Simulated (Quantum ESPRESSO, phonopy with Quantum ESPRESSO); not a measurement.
**Grüneisen parameters and expansion of PbS (Fm-3m)**

Which modes of PbS drive its thermal expansion?

Program: Quantum ESPRESSO 7.5. Level of theory: DFT PBE, scalar-relativistic, plane waves, GBRV ultrasoft pseudopotentials. Results are calculated unless marked as measured.

Report form: the programs' logs are mostly left out.

The database entry behind the starting cell differs from later determinations by our own check (about 0.1 % short), so it need not match the best structure at ambient conditions.

## (1) The starting structure

The structure is cubic, space group Fm-3m (No. 225). The conventional cell has a = 5.931 Å, b = 5.931 Å, c = 5.931 Å, α = 90.00°, β = 90.00°, γ = 90.00°. Nearest to Pb lie 6 S at 2.97 Å. S has 6 Pb at 2.97 Å nearest. Farther neighbours and most contacts between anions are not listed.

## (2) A first coarse run

A cheap single point shows whether the cell is a metal or an insulator and how far it is from rest; that sets the k-mesh and the occupations of what follows.

Input file probe.in:

```
 &control
    calculation='scf',
    prefix='x',
    outdir='./tmp',
    pseudo_dir='./pseudo',
    tprnfor=.true.,
    tstress=.true.,
    verbosity='high',
 /
 &system
    ibrav=0,
    nat=2,
    ntyp=2,
    ecutwfc=40.0,
    ecutrho=240.0,
    occupations='smearing',
    smearing='gaussian',
    degauss=0.01,
 /
 &electrons
    conv_thr=1.0d-07,
    mixing_beta=0.7,
    electron_maxstep=100,
 /
ATOMIC_SPECIES
 Pb    207.2000  Pb.upf
 S      32.0600  S.upf
CELL_PARAMETERS angstrom
     0.000000000    2.965750000    2.965750000
     2.965750000    0.000000000    2.965750000
     2.965750000    2.965750000    0.000000000
ATOMIC_POSITIONS crystal
 Pb     0.000000000   0.000000000   0.000000000
 S      0.500000000   0.500000000   0.500000000
K_POINTS automatic
 6 6 6 0 0 0
```

The run is started by

```
$ OMP_NUM_THREADS=1 mpirun -n 4 pw.x -nk 4 -in probe.in > probe.out
```

Elapsed: 2.8 s, on 4 MPI ranks of Arm Neoverse V1, shared host; 11 s of CPU time.

Numbers from this step:

```yaml
volume_per_atom: 26.09 Å³
pressure: 2.108 GPa
gap_on_the_k_mesh: 0.3694 eV
```

The start is under 2.1 GPa at this level and looks like an insulator or semiconductor on this mesh.

## (3) Relaxation

Phonons are second derivatives about a minimum, so cell and atoms are relaxed first, inside the symmetry of the start.

Input file relax.in:

```
 &control
    calculation='vc-relax',
    prefix='x',
    outdir='./tmp',
    pseudo_dir='./pseudo',
    tprnfor=.true.,
    tstress=.true.,
    forc_conv_thr=2.0d-05,
    etot_conv_thr=1.0d-07,
    nstep=40,
 /
 &system
    ibrav=0,
    nat=2,
    ntyp=2,
    ecutwfc=40.0,
    ecutrho=240.0,
    occupations='fixed',
    nbnd=12,
 /
 &electrons
    conv_thr=1.0d-11,
    mixing_beta=0.7,
    electron_maxstep=100,
 /
 &ions
 /
 &cell
    press_conv_thr=0.1,
 /
ATOMIC_SPECIES
 Pb    207.2000  Pb.upf
 S      32.0600  S.upf
CELL_PARAMETERS angstrom
     0.000000000    2.965750000    2.965750000
     2.965750000    0.000000000    2.965750000
     2.965750000    2.965750000    0.000000000
ATOMIC_POSITIONS crystal
 Pb     0.000000000   0.000000000   0.000000000
 S      0.500000000   0.500000000   0.500000000
K_POINTS automatic
 10 10 10 0 0 0
```

The run is started by

```
$ OMP_NUM_THREADS=1 mpirun -n 4 pw.x -nk 4 -in relax.in > relax.out
```

It took 38 s on 4 MPI ranks; 2.5 min of CPU time.

Relaxation path:

| step | energy less that of the first step (eV) | largest force (eV/Å) | volume (Å³) |
| --- | --- | --- | --- |
| 1 | 0.0000 | 0.0000 | 52.17 |
| 2 | -0.0062 | 0.0000 | 52.73 |
| 3 | -0.0105 | 0.0000 | 53.35 |
| 4 | -0.0124 | 0.0000 | 54.09 |
| 5 | -0.0124 | 0.0000 | 54.12 |
| 6 | -0.0124 | 0.0000 | 54.12 |
| 7 | -0.0125 | 0.0000 | 54.12 |

| conventional cell, symmetrised | before | after | change |
| --- | --- | --- | --- |
| a (Å) | 5.931 | 6.005 | +1.2 % |
| b (Å) | 5.931 | 6.005 | +1.2 % |
| c (Å) | 5.931 | 6.005 | +1.2 % |
| volume (Å³/atom) | 26.09 | 27.06 | +3.7 % |

The relaxed structure:

```
CELL_PARAMETERS angstrom
0.00000 3.00229 3.00229
3.00229 0.00000 3.00229
3.00229 3.00229 0.00000
ATOMIC_POSITIONS crystal
Pb 0.00000 0.00000 0.00000
S 0.50000 0.50000 0.50000
```

Numbers from this step:

```yaml
volume_per_atom: 27.06 Å³
pressure: -0.009 GPa
gap_on_the_k_mesh: 0.4955 eV
```

After the last step pw.x solved the final cell once more on a basis chosen for it, which moves the energy without moving the atoms.

## (4) Ground state at this cell

A tight ground state at this cell gives the energy and pressure of this member.

Input file scf.in:

```
 &control
    calculation='scf',
    prefix='x',
    outdir='./tmp',
    pseudo_dir='./pseudo',
    tprnfor=.true.,
    tstress=.true.,
 /
 &system
    ibrav=0,
    nat=2,
    ntyp=2,
    ecutwfc=40.0,
    ecutrho=240.0,
    occupations='fixed',
    nbnd=12,
 /
 &electrons
    conv_thr=1.0d-12,
    mixing_beta=0.7,
    electron_maxstep=100,
 /
ATOMIC_SPECIES
 Pb    207.2000  Pb.upf
 S      32.0600  S.upf
CELL_PARAMETERS angstrom
     0.000000000    3.002294932    3.002294932
     3.002294932    0.000000000    3.002294932
     3.002294932    3.002294932    0.000000000
ATOMIC_POSITIONS crystal
 Pb     0.000000000   0.000000000   0.000000000
 S      0.500000000   0.500000000   0.500000000
K_POINTS automatic
 10 10 10 0 0 0
```

The run is started by

```
$ OMP_NUM_THREADS=1 mpirun -n 4 pw.x -nk 4 -in scf.in > scf.out
```

Wall time 12 s (4 MPI ranks).

Numbers from this step:

* pressure: -0.008 GPa

On a basis chosen for the relaxed cell the pressure is -0.008 GPa, small enough for phonons.

## (5) Zone-centre response

In a polar crystal the Born charges and ε∞ give the long-range dipole term that a finite supercell misses.

Input file ph.in:

```
phonons
 &inputph
    prefix='x',
    outdir='./tmp',
    fildyn='x.dyn',
    tr2_ph=1.0d-18,
    epsil=.true.,
 /
0.000000000 0.000000000 0.000000000
```

scf.in is that of step 4.

The run is started by

```
$ OMP_NUM_THREADS=1 mpirun -n 4 ph.x -nk 4 -in ph.in > ph.out
```

Elapsed: 3.1 min, on 4 MPI ranks; 12 min of CPU time.

This step gave:

* Γ frequencies: 5.75, 5.75, 5.75, 43.05, 43.05, 43.05 cm⁻¹ (negative: imaginary)
* Γ symmetry: T_1u G_15 G_4- I, T_1u G_15 G_4- I, T_1u G_15 G_4- I, T_1u G_15 G_4- I, T_1u G_15 G_4- I, T_1u G_15 G_4- I

ε∞:

```
16.51  0.00  0.00
 0.00 16.51  0.00
 0.00  0.00 16.51
```

Born charge (rows field, columns displacement), before the sum rule (e), principal values of the symmetric part by kind of site:

| atom | atoms with these values | low | middle | high | mean |
| --- | --- | --- | --- | --- | --- |
| Pb1 | 1 | 4.31 | 4.31 | 4.31 | 4.31 |
| S2 | 1 | -4.31 | -4.31 | -4.31 | -4.31 |

In full for Pb1:

```
4.31 0.00 0.00
0.00 4.31 0.00
0.00 0.00 4.31
```

The Born charges sum to zero within 0.0030 e; the rest is removed before use. Acoustic frequencies in this log differ from zero by the error of the sum rule, which ph.x does not impose.

## (6) A displaced supercell, k-mesh 4×4×4

One atom (for the harmonic constants) or a pair of atoms (for the cubic ones) is moved by a few hundredths of an ångström; the forces on all atoms give a column of force constants. The threshold is tight because the forces are small.

System of this step: PbS. The structure is orthorhombic, space group Imm2 (No. 44). Conventional cell: a = 8.492 Å, b = 12.009 Å, c = 8.492 Å, α = 90.00°, β = 90.00°, γ = 90.00°. Nearest to Pb lie 6 S at 3.00 Å. Nearest to Pb lie 6 S at 3.00 to 3.02 Å. Nearest to Pb lie 6 S at 2.99 to 3.00 Å. S has 6 Pb at 2.99 to 3.02 Å nearest. Nearest to S lie 6 Pb at 3.00 Å. Farther neighbours and most contacts between anions are not listed.

Input file disp-00002.in:

```
 &control
    calculation='scf',
    prefix='x',
    outdir='./tmp',
    pseudo_dir='./pseudo',
    tprnfor=.true.,
    disk_io='none',
 /
 &system
    ibrav=0,
    nat=16,
    ntyp=2,
    ecutwfc=40.0,
    ecutrho=240.0,
    occupations='fixed',
    nbnd=82,
 /
 &electrons
    conv_thr=1.0d-11,
    mixing_beta=0.7,
    electron_maxstep=100,
 /
ATOMIC_SPECIES
 Pb    207.2000  Pb.upf
 S      32.0600  S.upf
CELL_PARAMETERS angstrom
     0.000000000    6.004589864    6.004589864
     6.004589864    0.000000000    6.004589864
     6.004589864    6.004589864    0.000000000
ATOMIC_POSITIONS crystal
 Pb     0.000000000   0.000000000   0.000000000
 Pb     0.500000000   0.000000000   0.000000000
 Pb     0.000000000   0.500000000   0.000000000
 Pb     0.500000000   0.500000000   0.000000000
 Pb     0.000000000   0.000000000   0.500000000
 Pb     0.500000000   0.000000000   0.500000000
 Pb     0.000000000   0.500000000   0.500000000
 Pb     0.500000000   0.500000000   0.500000000
 S      0.252355221   0.250000000   0.250000000
 S      0.750000000   0.250000000   0.250000000
 S      0.250000000   0.750000000   0.250000000
 S      0.750000000   0.750000000   0.250000000
 S      0.250000000   0.250000000   0.750000000
 S      0.750000000   0.250000000   0.750000000
 S      0.250000000   0.750000000   0.750000000
 S      0.750000000   0.750000000   0.750000000
K_POINTS automatic
 4 4 4 0 0 0
```

The run is started by

```
$ OMP_NUM_THREADS=1 mpirun -n 2 pw.x -nk 2 -in disp-00002.in > disp-00002.out
```

Wall time 15 min (2 MPI ranks).

Numbers from this step:

| Quantity | Value |
| --- | --- |
| gap on the k-mesh | 0.4958 eV |

At this level the gap is 0.50 eV on the k-mesh of the self-consistent run, which can miss the band edges.

## (7) A displaced supercell, k-mesh 4×4×4 (run 2)

disp-00001.in, as its differences from disp-00002.in of step 6:

```diff
@@ -30,3 +30,3 @@
 ATOMIC_POSITIONS crystal
- Pb     0.000000000   0.000000000   0.000000000
+ Pb     0.002355221   0.000000000   0.000000000
  Pb     0.500000000   0.000000000   0.000000000
@@ -38,3 +38,3 @@
  Pb     0.500000000   0.500000000   0.500000000
- S      0.252355221   0.250000000   0.250000000
+ S      0.250000000   0.250000000   0.250000000
  S      0.750000000   0.250000000   0.250000000
```

The run is started by

```
$ OMP_NUM_THREADS=1 mpirun -n 2 pw.x -nk 2 -in disp-00001.in > disp-00001.out
```

Elapsed: 15 min, on 2 MPI ranks; 30 min of CPU time.

## (8) Lattice dynamics at this volume, k-mesh 8×8×8, supercell k mesh 4×4×4

This step: DFT PBE, scalar-relativistic, plane waves, GBRV ultrasoft pseudopotentials (phonopy with Quantum ESPRESSO 4.10.0 / 7.5).

Run time: 15 min. Hardware: 4 threads.

This step gave:

- point group: m-3m
- highest frequency on the path or at a solved wavevector: 226.2 cm⁻¹
- Debye temperature from the second moment: 219 K
- lowest frequency on the path: 0 cm⁻¹
- zero-point energy: 0.0385 eV/cell
- Γ frequencies: 0, 0, 0, 37.1, 37.1, 37.1 cm⁻¹ (negative: imaginary)

Phonopy, LO-TO term from ph.x's tensors. The phonon branches at the labelled points (cm⁻¹):

| point | branch 1 | branch 2 | branch 3 | branch 4 | branch 5 | branch 6 |
| --- | --- | --- | --- | --- | --- | --- |
| Γ | 0 | 0 | 0 | 37 | 37 | 196 |
| halfway | 43 | 43 | 55 | 120 | 120 | 184 |
| X | 36 | 36 | 45 | 85 | 85 | 103 |
| halfway | 36 | 45 | 50 | 99 | 105 | 114 |
| U | 37 | 56 | 62 | 127 | 137 | 144 |
| jump to K | 37 | 56 | 62 | 127 | 137 | 144 |
| halfway | 30 | 52 | 76 | 140 | 147 | 206 |
| Γ | 0 | 0 | 0 | 37 | 37 | 196 |
| halfway | 35 | 35 | 75 | 132 | 132 | 211 |
| L | 48 | 48 | 103 | 184 | 184 | 226 |
| halfway | 42 | 51 | 85 | 158 | 162 | 189 |
| W | 51 | 54 | 54 | 135 | 135 | 138 |
| halfway | 44 | 44 | 52 | 111 | 114 | 121 |
| X | 36 | 36 | 45 | 85 | 85 | 103 |

Harmonic. Thermo, by row:

| T (K) | F_vib (meV/atom) | S (J/mol-atom/K) | C_V (J/mol-atom/K) |
| --- | --- | --- | --- |
| 0 | 19.25 | 0 | 0 |
| 50 | 17.3 | 10.05 | 13.46 |
| 100 | 8.88 | 21.88 | 20.23 |
| 150 | -4.83 | 30.6 | 22.57 |
| 200 | -22.48 | 37.24 | 23.54 |
| 250 | -43.2 | 42.55 | 24.02 |
| 300 | -66.43 | 46.96 | 24.29 |
| 350 | -91.76 | 50.72 | 24.46 |
| 400 | -118.9 | 53.99 | 24.57 |
| 450 | -147.7 | 56.89 | 24.65 |
| 500 | -177.8 | 59.49 | 24.7 |
| 550 | -209.3 | 61.84 | 24.74 |
| 600 | -241.9 | 64 | 24.77 |
| 650 | -275.6 | 65.98 | 24.8 |
| 700 | -310.2 | 67.82 | 24.82 |
| 750 | -345.8 | 69.53 | 24.83 |
| 800 | -382.3 | 71.14 | 24.84 |
| 850 | -419.6 | 72.64 | 24.86 |
| 900 | -457.6 | 74.06 | 24.86 |
| 950 | -496.3 | 75.41 | 24.87 |
| 1000 | -535.7 | 76.69 | 24.88 |

Phonopy on the run's constants, 17x17x17 mesh, Gaussian sigma 2.0 cm⁻¹. The modes by wavenumber; read off at these points; values in 1/cm⁻¹/cell:

| wavenumber (cm⁻¹) | Pb | S |
| --- | --- | --- |
| -5.0 | 2.5e-6 | 0 |
| 0.0 | 9.7e-5 | 1.7e-5 |
| 5.0 | 5.6e-6 | 0 |
| 10.0 | 2.4e-4 | 5.6e-6 |
| 15.0 | 0.00120 | 3.8e-5 |
| 20.0 | 0.00383 | 9.8e-5 |
| 25.0 | 0.0067 | 2.0e-5 |
| 30.0 | 0.0165 | 8.8e-5 |
| 35.0 | 0.0508 | 2.4e-4 |
| 40.0 | 0.113 | 1.9e-4 |
| 40.9 | 0.114 | 1.6e-4 |
| 45.0 | 0.0875 | 4.8e-4 |
| 50.0 | 0.0785 | 0.00118 |
| 55.0 | 0.0583 | 9.5e-4 |
| 60.0 | 0.0263 | 8.2e-4 |
| 65.0 | 0.0224 | 0.00147 |
| 70.0 | 0.0238 | 0.00213 |
| 75.0 | 0.0265 | 0.00171 |
| 80.0 | 0.0277 | 0.00102 |
| 85.0 | 0.0194 | 0.00232 |
| 90.0 | 0.0142 | 0.00384 |
| 95.0 | 0.0101 | 0.00694 |
| 100.0 | 0.00529 | 0.00434 |
| 105.0 | 5.1e-4 | 0.00927 |
| 110.0 | 7.0e-5 | 0.0144 |
| 115.0 | 1.2e-4 | 0.0143 |
| 120.0 | 6.2e-5 | 0.0213 |
| 125.0 | 1.5e-4 | 0.0292 |
| 130.0 | 9.9e-5 | 0.0287 |
| 135.0 | 1.6e-4 | 0.0416 |
| 140.0 | 1.5e-4 | 0.0432 |
| 145.0 | 1.5e-4 | 0.0408 |
| 148.9 | 1.7e-4 | 0.0479 |
| 150.0 | 1.5e-4 | 0.0472 |
| 155.0 | 1.7e-4 | 0.0416 |
| 160.0 | 1.5e-4 | 0.0397 |
| 165.0 | 1.6e-4 | 0.0295 |
| 170.0 | 1.8e-4 | 0.0263 |
| 175.0 | 1.6e-4 | 0.0199 |
| 180.0 | 2.0e-4 | 0.0169 |
| 185.0 | 2.1e-4 | 0.0106 |
| 190.0 | 2.8e-4 | 0.0121 |
| 195.0 | 6.4e-4 | 0.0176 |
| 200.0 | 0.00110 | 0.0189 |
| 205.0 | 8.9e-4 | 0.0238 |
| 210.0 | 3.4e-4 | 0.0102 |
| 215.0 | 1.4e-4 | 0.00969 |
| 220.0 | 4.3e-5 | 0.00464 |
| 225.0 | 1.0e-5 | 0.00196 |
| 230.0 | 0 | 5.0e-5 |
| 235.0 | 0 | 0 |

No LO-TO term. The modes at Γ (shares of kinetic energy by element, %):

| mode | frequency (cm⁻¹) | symmetry | Pb % | S % |
| --- | --- | --- | --- | --- |
| 1 | 0.0 | T1u | 87 | 13 |
| 2 | 0.0 | T1u | 87 | 13 |
| 3 | 0.0 | T1u | 87 | 13 |
| 4 | 37.1 | T1u | 13 | 87 |
| 5 | 37.1 | T1u | 13 | 87 |
| 6 | 37.1 | T1u | 13 | 87 |

Displacements in mode 6 (37.1 cm⁻¹), the largest set to 1:
```
Pb1  0.00 -0.15 -0.08
S2   0.00  1.00  0.48
```

No mode is imaginary beyond numerical noise along the path.

The time given is that of the 2 pw.x runs on displaced cells behind this step, not all of which are shown.

## (9) Ground state at this cell, V/V0 1.015

This step: DFT PBE, scalar-relativistic, plane waves, GBRV ultrasoft pseudopotentials (Quantum ESPRESSO 7.5).

System of this step: PbS. The structure is cubic, space group Fm-3m (No. 225). Conventional cell: a = 6.034 Å, b = 6.034 Å, c = 6.034 Å, α = 90.00°, β = 90.00°, γ = 90.00°. Pb has 6 S at 3.02 Å nearest. Nearest to S lie 6 Pb at 3.02 Å. Farther neighbours and most contacts between anions are not listed.

scf.in, as its differences from that of step 5:

```diff
@@ -26,5 +26,5 @@
 CELL_PARAMETERS angstrom
-     0.000000000    3.002294932    3.002294932
-     3.002294932    0.000000000    3.002294932
-     3.002294932    3.002294932    0.000000000
+     0.000000000    3.017231969    3.017231969
+     3.017231969    0.000000000    3.017231969
+     3.017231969    3.017231969    0.000000000
 ATOMIC_POSITIONS crystal
```

The run is started by

```
$ OMP_NUM_THREADS=1 mpirun -n 4 pw.x -nk 4 -in scf.in > scf.out
```

The job ended after 13 s (4 MPI ranks).

At this level the gap is 0.54 eV on the k-mesh of the self-consistent run, which can miss the band edges.

## (10) Zone-centre response

ph.in is that of step 5.

scf.in is that of step 9.

The run is started by

```
$ OMP_NUM_THREADS=1 mpirun -n 4 ph.x -nk 4 -in ph.in > ph.out
```

Elapsed: 3.1 min, on 4 MPI ranks; 12 min of CPU time.

ε∞:

```
15.88  0.00  0.00
 0.00 15.88  0.00
 0.00  0.00 15.88
```

The Born charges sum to zero within 0.0030 e; the rest is removed before use. Acoustic frequencies in this log differ from zero by the error of the sum rule, which ph.x does not impose.

## (11) A displaced supercell, k-mesh 4×4×4 (run 3)

System of this step: PbS. It takes space group Imm2 (No. 44, orthorhombic). The conventional cell has a = 8.534 Å, b = 12.069 Å, c = 8.534 Å, α = 90.00°, β = 90.00°, γ = 90.00°. Pb has 6 S at 3.00 to 3.03 Å nearest. Nearest to Pb lie 6 S at 3.02 Å. Pb has 6 S at 3.02 Å nearest. S has 6 Pb at 3.02 Å nearest. Farther neighbours and most contacts between anions are not listed.

disp-00001.in, as its differences from that of step 7:

```diff
@@ -26,7 +26,7 @@
 CELL_PARAMETERS angstrom
-     0.000000000    6.004589864    6.004589864
-     6.004589864    0.000000000    6.004589864
-     6.004589864    6.004589864    0.000000000
+     0.000000000    6.034463937    6.034463937
+     6.034463937    0.000000000    6.034463937
+     6.034463937    6.034463937    0.000000000
 ATOMIC_POSITIONS crystal
- Pb     0.002355221   0.000000000   0.000000000
+ Pb     0.002343561   0.000000000   0.000000000
  Pb     0.500000000   0.000000000   0.000000000
```

The run is started by

```
$ OMP_NUM_THREADS=1 mpirun -n 2 pw.x -nk 2 -in disp-00001.in > disp-00001.out
```

The job ended after 15 min (2 MPI ranks).

## (12) Lattice dynamics at this volume, k-mesh 8×8×8, supercell k mesh 4×4×4 (run 2)

This step: DFT PBE, scalar-relativistic, plane waves, GBRV ultrasoft pseudopotentials (phonopy with Quantum ESPRESSO 4.10.0 / 7.5).

Elapsed: 15 min, on 4 threads.

Phonopy, LO-TO term from ph.x's tensors. The phonon branches at the labelled points (cm⁻¹):

| point | branch 1 | branch 2 | branch 3 | branch 4 | branch 5 | branch 6 |
| --- | --- | --- | --- | --- | --- | --- |
| Γ | 0 | 0 | 0 | 11 | 11 | 195 |
| halfway | 40 | 40 | 52 | 114 | 114 | 183 |
| X | 31 | 31 | 36 | 79 | 79 | 102 |
| halfway | 32 | 41 | 43 | 94 | 100 | 112 |
| U | 34 | 52 | 59 | 121 | 134 | 139 |
| jump to K | 34 | 52 | 59 | 121 | 134 | 139 |
| halfway | 27 | 50 | 74 | 135 | 141 | 203 |
| Γ | 0 | 0 | 0 | 11 | 11 | 195 |
| halfway | 32 | 32 | 73 | 126 | 126 | 209 |
| L | 46 | 46 | 101 | 178 | 178 | 222 |
| halfway | 40 | 48 | 83 | 153 | 157 | 185 |
| W | 49 | 50 | 50 | 130 | 130 | 132 |
| halfway | 41 | 41 | 46 | 106 | 109 | 118 |
| X | 31 | 31 | 36 | 79 | 79 | 102 |

No mode is imaginary beyond numerical noise along the path. The highest zone-centre mode (no LO–TO term) moved by -69.6 % for a volume change of +1.5 %.

The time given is that of the 2 pw.x runs on displaced cells behind this step, not all of which are shown.

## (13) Self-consistent run, V/V0 0.985

This step: DFT PBE, scalar-relativistic, plane waves, GBRV ultrasoft pseudopotentials (Quantum ESPRESSO 7.5).

System of this step: PbS. Symmetry: Fm-3m, No. 225, cubic system. Conventional cell: a = 5.974 Å, b = 5.974 Å, c = 5.974 Å, α = 90.00°, β = 90.00°, γ = 90.00°. Nearest to Pb lie 6 S at 2.99 Å. S has 6 Pb at 2.99 Å nearest. Farther neighbours and most contacts between anions are not listed.

scf.in, as its differences from that of step 10:

```diff
@@ -26,5 +26,5 @@
 CELL_PARAMETERS angstrom
-     0.000000000    3.017231969    3.017231969
-     3.017231969    0.000000000    3.017231969
-     3.017231969    3.017231969    0.000000000
+     0.000000000    2.987207768    2.987207768
+     2.987207768    0.000000000    2.987207768
+     2.987207768    2.987207768    0.000000000
 ATOMIC_POSITIONS crystal
```

The run is started by

```
$ OMP_NUM_THREADS=1 mpirun -n 4 pw.x -nk 4 -in scf.in > scf.out
```

Wall time 12 s (4 MPI ranks).

The run ends at a pressure of 0.82 GPa.

## (14) Born charges and dielectric tensor

ph.in is that of step 10.

scf.in is that of step 13.

The run is started by

```
$ OMP_NUM_THREADS=1 mpirun -n 4 ph.x -nk 4 -in ph.in > ph.out
```

Run time: 3 min. Hardware: 4 MPI ranks.

ε∞:

```
17.39  0.00  0.00
 0.00 17.39  0.00
 0.00  0.00 17.39
```

The Born charges sum to zero within 0.0028 e; the rest is removed before use. Acoustic frequencies in this log differ from zero by the error of the sum rule, which ph.x does not impose.

## (15) A displaced supercell, k-mesh 4×4×4 (run 4)

System of this step: PbS. It takes space group Imm2 (No. 44, orthorhombic). The conventional cell has a = 8.449 Å, b = 11.949 Å, c = 8.449 Å, α = 90.00°, β = 90.00°, γ = 90.00°. Nearest to Pb lie 6 S at 2.97 to 3.00 Å. Nearest to Pb lie 6 S at 2.99 Å. Nearest to S lie 6 Pb at 2.99 Å. Farther neighbours and most contacts between anions are not listed.

disp-00001.in, as its differences from that of step 11:

```diff
@@ -26,7 +26,7 @@
 CELL_PARAMETERS angstrom
-     0.000000000    6.034463937    6.034463937
-     6.034463937    0.000000000    6.034463937
-     6.034463937    6.034463937    0.000000000
+     0.000000000    5.974415536    5.974415536
+     5.974415536    0.000000000    5.974415536
+     5.974415536    5.974415536    0.000000000
 ATOMIC_POSITIONS crystal
- Pb     0.002343561   0.000000000   0.000000000
+ Pb     0.002367116   0.000000000   0.000000000
  Pb     0.500000000   0.000000000   0.000000000
```

The run is started by

```
$ OMP_NUM_THREADS=1 mpirun -n 2 pw.x -nk 2 -in disp-00001.in > disp-00001.out
```

The job ended after 15 min (2 MPI ranks).

(Continued in part 2 of 2.)

[Logs are printed without paths, hosts, clocks, repeated set-up lines and the standing remarks that a program may print on its own settings, such as how far it seeks lower states.]

[Hosts, paths, dates, database ids (printed as entryN), source tags and the programs' standing remarks are cut or masked in the printed files.]

[A step with changed settings may run another functional than the one named; its input shows which.]

[Pressures of single members of a volume series are the stress at the run's cutoff; with an incomplete basis they can lie off −dE/dV of the same runs, and they are not shown converged.]
